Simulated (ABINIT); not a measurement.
# Beyond one shot: FeS2 (Marcasite), part 2 of 4

Wanted: G0W0 and self-consistent gaps of FeS2 (Marcasite), with the cost of the cycles.

ABINIT 10.8.3; PBE and many-body steps on it, plane waves. Known limits of the many-body steps: not at the basis limit; no spin polarisation; d states lean on the start; coarse k mesh.

So far. Step 4 (G0W0): The gap on the mesh goes from 0.81 eV to 0.72 eV, a correction of −0.09 eV. Step 5 (QSGW, cycle 1): Against G0W0 in ABINIT (2×2×4 mesh, 89 bands, screening to 108.8 eV, Godby-Needs plasmon pole), the gap moves by −0.305 eV.

## Step 6: Screening, 2×2×4 mesh, 89 bands, screening to 108.8 eV

This step: RPA screening on PBE, plane waves, norm-conserving pseudopotentials.

Input file run.abi:

```
acell 3*1.0 Angstrom
rprim 
  4.444600000000 0.000000000000 0.000000000000
  0.000000000000 5.424600000000 0.000000000000
  0.000000000000 0.000000000000 3.386400000000
ntypat 2
znucl 26 16
natom 6
typat 1 1 2 2 2 2
xred 
  0.000000000000 0.000000000000 0.000000000000
  0.500000000000 0.500000000000 0.500000000000
  0.200400000000 0.378700000000 0.000000000000
  0.799600000000 0.621300000000 0.000000000000
  0.700400000000 0.121300000000 0.500000000000
  0.299600000000 0.878700000000 0.500000000000
pp_dirpath "pseudos"
pseudos "Fe.upf, S.upf"
ecut 41
ngkpt 2 2 4
nshiftk 1
shiftk 0 0 0
kptopt 1
chksymbreak 0
istwfk *1
occopt 1
irdwfk 1
optdriver 3
nband 89
ecuteps 4
inclvkb 2
awtr 1
symchi 1
gwcalctyp 28
mbpt_sciss 0.010 eV
nqptdm 1
qptdm 
  0 0 0
indata_prefix "in"
outdata_prefix "out"
tmpdata_prefix "tmp"
```

Run with:

```
$ OMP_NUM_THREADS=1 mpirun -n 16 abinit run.abi > log
```

What it wrote:

```text
.Version 10.8.3 of ABINIT. v10.8.2 released Aug 2026.

 Symmetries : space group Pn n m (# 58); Bravais oP (primitive ortho.)
[... echo of the input left out ...]
== DATASET  1 ==================================================================
-   mpi_nproc: 16, omp_nthreads: 1 (-1 if OMP is not activated)

--- !DatasetInfo
iteration_state: {dtset: 1, }
dimensions: {natom: 6, nkpt: 12, mband: 89, nsppol: 1, nspinor: 1, nspden: 1, mpw: 6944, }
cutoff_energies: {ecut:  41.0, pawecutdg:  -1.0, }
electrons: {nelect:   5.60000000E+01, charge:   0.00000000E+00, occopt:   1.00000000E+00, tsmear:   1.00000000E-02, }

 SCREENING: Calculation of the susceptibility and dielectric matrices

 Based on a program developped by R.W. Godby, V. Olevano, G. Onida, and L. Reining.
 Incorporated in ABINIT by V. Olevano, G.-M. Rignanese, and M. Torrent.
.Using double precision arithmetic ; gwpc =  8

[... cell and pseudopotentials left out ...]
--------------------------------------------------------------------------------

 ==== K-mesh for the wavefunctions ====
 Number of points in the irreducible wedge :    12
[... list of points left out ...]
 Together with  8 symmetry operations and time-reversal symmetry
 yields    16 points in the full Brillouin Zone.

 ==== Q-mesh for the screening function ====
 Number of points in the irreducible wedge :    12
[... list of points left out ...]
 Together with  8 symmetry operations and time-reversal symmetry
 yields    16 points in the full Brillouin Zone.

 setmesh: FFT mesh size selected  =    40x   48x   32
          total number of points  =        61440

 vcoul_init : cutoff-mode = AUXILIARY_FUNCTION
 q-points for optical limit:   1
     1)      0.000010    0.000020    0.000030

 Dielectric matrix will be calculated only for some
 selected q points provided by the user through the input variables
 nqptdm and qptdm

- screening: taking advantage of time-reversal symmetry
- Maximum band index for partially occupied states nbvw = 28
- Remaining bands to be divided among processors   nbcw = 61
- Number of bands treated by each node ~3

 rdqps: reading QP wavefunctions of the previous step
        looking for file in_QPS
 file not found, 1st iteration initialized with KS eigenelements

 screening : performing a first self-consistency
 update of the energies in W by a scissor operator
 applying a scissor operator of [eV] :   0.010

 Number of electrons calculated from density =   56.0000; Expected =   56.0000
 average of density, n =  0.101637
 r_s =    1.3293
 omega_plasma =   30.7526 [eV]

 calculating chi0 at frequencies [eV] :
  1    0.000000E+00    0.000000E+00
  2    0.000000E+00    3.075261E+01

--------------------------------------------------------------------------------
  q-point number  1        q = ( 0.000000, 0.000000, 0.000000) [r.l.u.]
--------------------------------------------------------------------------------
[... chi0 elements left out ...]
 For q-point:  0.000010 0.000020 0.000030
  dielectric constant =  18.3317
  dielectric constant without local fields =  19.0165

  Average fulfillment of the sum rule on Im[epsilon] for q-point    1 :     40.79  [%]
[... wings left out ...]
== END DATASET(S) ==============================================================
================================================================================

 -outvars: echo values of variables after computation  --------
           etotal      0.0000000000E+00
            nband          89
             nkpt          12
          spgroup          58
 [... the other variables as echoed above ...]

 Calculation completed.
```

It took 22 s on 16 MPI ranks of Arm Neoverse N1, shared host; peak memory 7.9 GiB.

This step gave:

| Property | Result |
| --- | --- |
| ε∞ with local fields, on this mesh, along the program's q direction | 18.33 |
| the same without local fields | 19.02 |
| plasma frequency | 30.75 eV |
| plane waves in the screening matrix | 215 |

This screening uses the functional's bands under a rigid shift, the mean opening of the cycle before.

## Step 7: Screening, 2×2×4 mesh, 89 bands, screening to 108.8 eV

This step: RPA screening on PBE from quasiparticle energies and orbitals, plane waves, norm-conserving pseudopotentials.

run.abi, as its differences from that of step 6:

```diff
@@ -33,7 +33,17 @@
 symchi 1
+irdqps 1
 gwcalctyp 28
-mbpt_sciss 0.010 eV
-nqptdm 1
+nqptdm 11
 qptdm 
-  0 0 0
+  0.5000000000 0.0000000000 0.0000000000
+  0.0000000000 0.5000000000 0.0000000000
+  0.5000000000 0.5000000000 0.0000000000
+  0.0000000000 0.0000000000 0.2500000000
+  0.5000000000 0.0000000000 0.2500000000
+  0.0000000000 0.5000000000 0.2500000000
+  0.5000000000 0.5000000000 0.2500000000
+  0.0000000000 0.0000000000 0.5000000000
+  0.5000000000 0.0000000000 0.5000000000
+  0.0000000000 0.5000000000 0.5000000000
+  0.5000000000 0.5000000000 0.5000000000
 indata_prefix "in"
```

Input file mrgscr.stdin:

```
2
merged
q0_SCR
out_SCR
1
```

Run with:

```
$ OMP_NUM_THREADS=1 mpirun -n 16 abinit run.abi > log; mrgscr < mrgscr.stdin
```

What it wrote:

```text
.Version 10.8.3 of ABINIT. v10.8.2 released Aug 2026.

 Symmetries : space group Pn n m (# 58); Bravais oP (primitive ortho.)
[... echo of the input left out ...]
== DATASET  1 ==================================================================
-   mpi_nproc: 16, omp_nthreads: 1 (-1 if OMP is not activated)

--- !DatasetInfo
iteration_state: {dtset: 1, }
dimensions: {natom: 6, nkpt: 12, mband: 89, nsppol: 1, nspinor: 1, nspden: 1, mpw: 6944, }
cutoff_energies: {ecut:  41.0, pawecutdg:  -1.0, }
[...]
q-point number  1        q = ( 0.500000, 0.000000, 0.000000) [r.l.u.]
--------------------------------------------------------------------------------
[... chi0 elements left out ...]
  Average fulfillment of the sum rule on Im[epsilon] for q-point    2 :     49.88  [%]

--------------------------------------------------------------------------------
  q-point number  2        q = ( 0.000000, 0.500000, 0.000000) [r.l.u.]
--------------------------------------------------------------------------------
[... chi0 elements left out ...]
  Average fulfillment of the sum rule on Im[epsilon] for q-point    3 :     52.36  [%]

 [... 9 further q-points ...]
```

Elapsed: 39 s, on 16 MPI ranks; peak memory 7.4 GiB.

Numbers from this step:

- plasma frequency: 30.75 eV
- plane waves in the screening matrix: 215

This screening reads the quasiparticle levels of the cycle before.

## Step 8: QSGW, cycle 2

The corrected levels of the last cycle go back in.

This step: QSGW on PBE, plane waves, norm-conserving pseudopotentials.

run.abi, as its differences from that of step 7:

```diff
@@ -27,12 +27,10 @@
 irdwfk 1
-optdriver 3
+optdriver 4
 nband 89
-ecuteps 4
-inclvkb 2
-awtr 1
-symchi 1
-irdqps 1
 gwcalctyp 28
-nqptdm 11
-qptdm 
+ecutsigx 41
+symsigma 0
+nkptgw 12
+kptgw 
+  0.0000000000 0.0000000000 0.0000000000
   0.5000000000 0.0000000000 0.0000000000
@@ -48,2 +46,20 @@
   0.5000000000 0.5000000000 0.5000000000
+bdgw 
+  13 36
+  13 36
+  13 36
+  13 36
+  13 36
+  13 36
+  13 36
+  13 36
+  13 36
+  13 36
+  13 36
+  13 36
+ecuteps 4
+irdscr 1
+ppmodel 1
+irdqps 1
+rhoqpmix 0.3
 indata_prefix "in"
```

Run with:

```
$ OMP_NUM_THREADS=1 mpirun -n 16 abinit run.abi > log
```

What it wrote:

```text
.Version 10.8.3 of ABINIT. v10.8.2 released Aug 2026.

 Symmetries : space group Pn n m (# 58); Bravais oP (primitive ortho.)
[... echo of the input left out ...]
== DATASET  1 ==================================================================
-   mpi_nproc: 16, omp_nthreads: 1 (-1 if OMP is not activated)

--- !DatasetInfo
iteration_state: {dtset: 1, }
dimensions: {natom: 6, nkpt: 12, mband: 89, nsppol: 1, nspinor: 1, nspden: 1, mpw: 6944, }
cutoff_energies: {ecut:  41.0, pawecutdg:  -1.0, }
[...]
.  kptgw no:  3; Maximum DeltaE = (  -0.187   0.026) for band index: 15
[...]
.  kptgw no: 11; Maximum DeltaE = (   0.182  -0.001) for band index: 16
.  kptgw no: 12; Maximum DeltaE = (  -0.103   0.008) for band index: 15

== END DATASET(S) ==============================================================
================================================================================

 -outvars: echo values of variables after computation  --------
           etotal      0.0000000000E+00
            nband          89
             nkpt          12
          spgroup          58
 [... the other variables as echoed above ...]

 Calculation completed.
```

Elapsed: 1.8 min, on 16 MPI ranks; peak memory 12 GiB; 29 min of CPU time.

Numbers from this step:

* quasiparticle gap on the mesh: 1.286 eV
* gap of the density functional on the mesh: 0.8106 eV
* k of the valence top: 0.5, 0, 0
* k of the conduction bottom: 0, 0.5, 0.5
* least direct quasiparticle gap on the computed points: 1.673 eV

Against the cycle before, the gap moves by +0.875 eV.

## Step 9: Screening, 2×2×4 mesh, 89 bands, screening to 108.8 eV

This step: RPA screening on PBE, plane waves, norm-conserving pseudopotentials.

Input file run.abi:

```
acell 3*1.0 Angstrom
rprim 
  4.444600000000 0.000000000000 0.000000000000
  0.000000000000 5.424600000000 0.000000000000
  0.000000000000 0.000000000000 3.386400000000
ntypat 2
znucl 26 16
natom 6
typat 1 1 2 2 2 2
xred 
  0.000000000000 0.000000000000 0.000000000000
  0.500000000000 0.500000000000 0.500000000000
  0.200400000000 0.378700000000 0.000000000000
  0.799600000000 0.621300000000 0.000000000000
  0.700400000000 0.121300000000 0.500000000000
  0.299600000000 0.878700000000 0.500000000000
pp_dirpath "pseudos"
pseudos "Fe.upf, S.upf"
ecut 41
ngkpt 2 2 4
nshiftk 1
shiftk 0 0 0
kptopt 1
chksymbreak 0
istwfk *1
occopt 1
irdwfk 1
optdriver 3
nband 89
ecuteps 4
inclvkb 2
awtr 1
symchi 1
gwcalctyp 28
mbpt_sciss 0.505 eV
nqptdm 1
qptdm 
  0 0 0
indata_prefix "in"
outdata_prefix "out"
tmpdata_prefix "tmp"
```

What it wrote:

```text
.Version 10.8.3 of ABINIT. v10.8.2 released Aug 2026.

 Symmetries : space group Pn n m (# 58); Bravais oP (primitive ortho.)
[... echo of the input left out ...]
== DATASET  1 ==================================================================
-   mpi_nproc: 16, omp_nthreads: 1 (-1 if OMP is not activated)

--- !DatasetInfo
iteration_state: {dtset: 1, }
dimensions: {natom: 6, nkpt: 12, mband: 89, nsppol: 1, nspinor: 1, nspden: 1, mpw: 6944, }
cutoff_energies: {ecut:  41.0, pawecutdg:  -1.0, }
[...]
[... chi0 elements left out ...]
 For q-point:  0.000010 0.000020 0.000030
  dielectric constant =  15.8641
  dielectric constant without local fields =  16.4337

  Average fulfillment of the sum rule on Im[epsilon] for q-point    1 :     41.99  [%]
[... wings left out ...]
== END DATASET(S) ==============================================================
================================================================================

 -outvars: echo values of variables after computation  --------
           etotal      0.0000000000E+00
            nband          89
             nkpt          12
          spgroup          58
 [... the other variables as echoed above ...]

 Calculation completed.
```

Elapsed: 22 s, on 16 MPI ranks; peak memory 8 GiB; 5.7 min of CPU time.

Numbers from this step:

```yaml
eps_infinity_with_local_fields_on_this_mesh_along_the_program_s_q_direction: 15.86
the_same_without_local_fields: 16.43
plasma_frequency: 30.75 eV
plane_waves_in_the_screening_matrix: 215
```

This screening uses the functional's bands under a rigid shift, the mean opening of the cycle before.

## Step 10: Screening, 2×2×4 mesh, 89 bands, screening to 108.8 eV

This step: RPA screening on PBE from quasiparticle energies and orbitals, plane waves, norm-conserving pseudopotentials.

run.abi, as its differences from that of step 9:

```diff
@@ -33,7 +33,17 @@
 symchi 1
+irdqps 1
 gwcalctyp 28
-mbpt_sciss 0.505 eV
-nqptdm 1
+nqptdm 11
 qptdm 
-  0 0 0
+  0.5000000000 0.0000000000 0.0000000000
+  0.0000000000 0.5000000000 0.0000000000
+  0.5000000000 0.5000000000 0.0000000000
+  0.0000000000 0.0000000000 0.2500000000
+  0.5000000000 0.0000000000 0.2500000000
+  0.0000000000 0.5000000000 0.2500000000
+  0.5000000000 0.5000000000 0.2500000000
+  0.0000000000 0.0000000000 0.5000000000
+  0.5000000000 0.0000000000 0.5000000000
+  0.0000000000 0.5000000000 0.5000000000
+  0.5000000000 0.5000000000 0.5000000000
 indata_prefix "in"
```

mrgscr.stdin is that of step 7.

Run with:

```
$ OMP_NUM_THREADS=1 mpirun -n 16 abinit run.abi > log; mrgscr < mrgscr.stdin
```

What it wrote:

```text
.Version 10.8.3 of ABINIT. v10.8.2 released Aug 2026.

 Symmetries : space group Pn n m (# 58); Bravais oP (primitive ortho.)
[... echo of the input left out ...]
== DATASET  1 ==================================================================
-   mpi_nproc: 16, omp_nthreads: 1 (-1 if OMP is not activated)

--- !DatasetInfo
iteration_state: {dtset: 1, }
dimensions: {natom: 6, nkpt: 12, mband: 89, nsppol: 1, nspinor: 1, nspden: 1, mpw: 6944, }
cutoff_energies: {ecut:  41.0, pawecutdg:  -1.0, }
[...]
q-point number  1        q = ( 0.500000, 0.000000, 0.000000) [r.l.u.]
--------------------------------------------------------------------------------
[... chi0 elements left out ...]
  Average fulfillment of the sum rule on Im[epsilon] for q-point    2 :     48.12  [%]

--------------------------------------------------------------------------------
  q-point number  2        q = ( 0.000000, 0.500000, 0.000000) [r.l.u.]
--------------------------------------------------------------------------------
[... chi0 elements left out ...]
  Average fulfillment of the sum rule on Im[epsilon] for q-point    3 :     50.35  [%]

 [... 9 further q-points ...]
```

The job ended after 39 s (16 MPI ranks; peak memory 7.4 GiB).

This step gave:

| Item | Value |
| --- | --- |
| plasma frequency | 30.75 eV |
| plane waves in the screening matrix | 215 |

This screening reads the quasiparticle levels of the cycle before.

## Step 11: QSGW, cycle 3

This step: QSGW on PBE, plane waves, norm-conserving pseudopotentials.

run.abi, as its differences from that of step 10:

```diff
@@ -27,12 +27,10 @@
 irdwfk 1
-optdriver 3
+optdriver 4
 nband 89
-ecuteps 4
-inclvkb 2
-awtr 1
-symchi 1
-irdqps 1
 gwcalctyp 28
-nqptdm 11
-qptdm 
+ecutsigx 41
+symsigma 0
+nkptgw 12
+kptgw 
+  0.0000000000 0.0000000000 0.0000000000
   0.5000000000 0.0000000000 0.0000000000
@@ -48,2 +46,20 @@
   0.5000000000 0.5000000000 0.5000000000
+bdgw 
+  13 36
+  13 36
+  13 36
+  13 36
+  13 36
+  13 36
+  13 36
+  13 36
+  13 36
+  13 36
+  13 36
+  13 36
+ecuteps 4
+irdscr 1
+ppmodel 1
+irdqps 1
+rhoqpmix 0.3
 indata_prefix "in"
```

Run with:

```
$ OMP_NUM_THREADS=1 mpirun -n 16 abinit run.abi > log
```

What it wrote:

```text
.Version 10.8.3 of ABINIT. v10.8.2 released Aug 2026.

 Symmetries : space group Pn n m (# 58); Bravais oP (primitive ortho.)
[... echo of the input left out ...]
== DATASET  1 ==================================================================
-   mpi_nproc: 16, omp_nthreads: 1 (-1 if OMP is not activated)

--- !DatasetInfo
iteration_state: {dtset: 1, }
dimensions: {natom: 6, nkpt: 12, mband: 89, nsppol: 1, nspinor: 1, nspden: 1, mpw: 6944, }
cutoff_energies: {ecut:  41.0, pawecutdg:  -1.0, }
[...]
.  kptgw no:  3; Maximum DeltaE = (   0.144   0.001) for band index: 18
[...]
.  kptgw no: 11; Maximum DeltaE = (   0.191   0.010) for band index: 17
.  kptgw no: 12; Maximum DeltaE = (   0.119   0.034) for band index: 15

== END DATASET(S) ==============================================================
================================================================================

 -outvars: echo values of variables after computation  --------
           etotal      0.0000000000E+00
            nband          89
             nkpt          12
          spgroup          58
 [... the other variables as echoed above ...]

 Calculation completed.
```

The job ended after 1.8 min (16 MPI ranks; peak memory 12 GiB).

Numbers from this step:

```yaml
quasiparticle_gap_on_the_mesh: 1.462 eV
gap_of_the_density_functional_on_the_mesh: 0.8106 eV
k_of_the_valence_top: 0, 0.5, 0.25
k_of_the_conduction_bottom: 0, 0.5, 0.5
least_direct_quasiparticle_gap_on_the_computed_points: 1.749 eV
```

Against the cycle before, the gap moves by +0.176 eV.

## Step 12: Screening, 2×2×4 mesh, 89 bands, screening to 108.8 eV

This step: RPA screening on PBE, plane waves, norm-conserving pseudopotentials.

Input file run.abi:

```
acell 3*1.0 Angstrom
rprim 
  4.444600000000 0.000000000000 0.000000000000
  0.000000000000 5.424600000000 0.000000000000
  0.000000000000 0.000000000000 3.386400000000
ntypat 2
znucl 26 16
natom 6
typat 1 1 2 2 2 2
xred 
  0.000000000000 0.000000000000 0.000000000000
  0.500000000000 0.500000000000 0.500000000000
  0.200400000000 0.378700000000 0.000000000000
  0.799600000000 0.621300000000 0.000000000000
  0.700400000000 0.121300000000 0.500000000000
  0.299600000000 0.878700000000 0.500000000000
pp_dirpath "pseudos"
pseudos "Fe.upf, S.upf"
ecut 41
ngkpt 2 2 4
nshiftk 1
shiftk 0 0 0
kptopt 1
chksymbreak 0
istwfk *1
occopt 1
irdwfk 1
optdriver 3
nband 89
ecuteps 4
inclvkb 2
awtr 1
symchi 1
gwcalctyp 28
mbpt_sciss 0.544 eV
nqptdm 1
qptdm 
  0 0 0
indata_prefix "in"
outdata_prefix "out"
tmpdata_prefix "tmp"
```

What it wrote:

```text
.Version 10.8.3 of ABINIT. v10.8.2 released Aug 2026.

 Symmetries : space group Pn n m (# 58); Bravais oP (primitive ortho.)
[... echo of the input left out ...]
== DATASET  1 ==================================================================
-   mpi_nproc: 16, omp_nthreads: 1 (-1 if OMP is not activated)

--- !DatasetInfo
iteration_state: {dtset: 1, }
dimensions: {natom: 6, nkpt: 12, mband: 89, nsppol: 1, nspinor: 1, nspden: 1, mpw: 6944, }
cutoff_energies: {ecut:  41.0, pawecutdg:  -1.0, }
[...]
[... chi0 elements left out ...]
 For q-point:  0.000010 0.000020 0.000030
  dielectric constant =  15.7048
  dielectric constant without local fields =  16.2672

  Average fulfillment of the sum rule on Im[epsilon] for q-point    1 :     42.08  [%]
[... wings left out ...]
== END DATASET(S) ==============================================================
================================================================================

 -outvars: echo values of variables after computation  --------
           etotal      0.0000000000E+00
            nband          89
             nkpt          12
          spgroup          58
 [... the other variables as echoed above ...]

 Calculation completed.
```

It took 22 s on 16 MPI ranks; peak memory 7.9 GiB; 5.7 min of CPU time.

Numbers from this step:

```
ε∞ with local fields, on this mesh, along the program's q direction : 15.70
the same without local fields                                       : 16.27
plasma frequency                                                    : 30.75 eV
plane waves in the screening matrix                                 : 215
```

This screening uses the functional's bands under a rigid shift, the mean opening of the cycle before.

(Part 2 of 4 ends here.)

[Paths, hosts, dates, memory and timing lines, banners, echoed tables and standing remarks are left out of the program output.]

[Logs are printed without paths, hosts, clocks, repeated set-up lines and the standing remarks that a program may print on its own settings, such as how far it seeks lower states.]

[Runs of the session that timed out or met a known fault of the program may be left out.]

[Hosts, paths, dates, database ids (printed as entryN), source tags and the programs' standing remarks are cut or masked in the printed files.]

[G0W0 gaps are taken among the corrected bands and points alone; a level outside them can change the order at an edge.]

[Where the unnamed code stands beside ABINIT at settings called matched, ABINIT's density can come from a denser mesh and the files from another edition; pairs whose starting gaps differed by over 0.03 eV were left out, so agreement reads better than it is.]
